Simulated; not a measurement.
# Direct or indirect: TlBr (Pm-3m)

```xyz
2
Lattice="3.9800 0.0000 0.0000 0.0000 3.9800 0.0000 0.0000 0.0000 3.9800" Properties=species:S:1:pos:R:3 pbc="T T T"
Tl    0.0000    0.0000    0.0000
Br    1.9900    1.9900    1.9900
```

Method: PBE, independent particles, without spin-orbit coupling, line width 0.1 eV (Gaussian). The band structure gives a fundamental gap of 1.86 eV. The spectrum of vertical transitions near the edge:

| E (eV) | Im ε, E ∥ xyz |
| --- | --- |
| 1.38 | 0.00 |
| 1.50 | 0.00 |
| 1.62 | 0.00 |
| 1.74 | 0.01 |
| 1.86 | 0.18 |
| 1.98 | 0.48 |
| 2.10 | 0.67 |
| 2.22 | 0.78 |
| 2.34 | 0.89 |
| 2.46 | 0.99 |
| 2.58 | 1.15 |
| 2.70 | 1.64 |
| 2.82 | 2.26 |
| 2.94 | 2.69 |
| 3.06 | 3.03 |
| 3.18 | 3.35 |

Problem. Is the gap direct or indirect, and about where do vertical transitions set in?

Solution. Direct: the band path has its least direct gap at the fundamental one, 1.86 eV, and the curves rise from there. Lines are broadened by 0.1 eV, which spreads the edge.

What the underlying runs cost (PBE, TlBr, 2 atoms, k-mesh 6×6×6, cutoff 420 eV), all on 4 threads of Intel Xeon Platinum 8488C (Sapphire Rapids), shared host:

| run | dense mesh | wall time |
| --- | --- | --- |
| SCF and bands | – | 0.82 s |
| SCF and optical response | 10×10×10 | 6.7 s |

[Logs are printed without paths, hosts, clocks, repeated set-up lines and the standing remarks that a program may print on its own settings, such as how far it seeks lower states.]
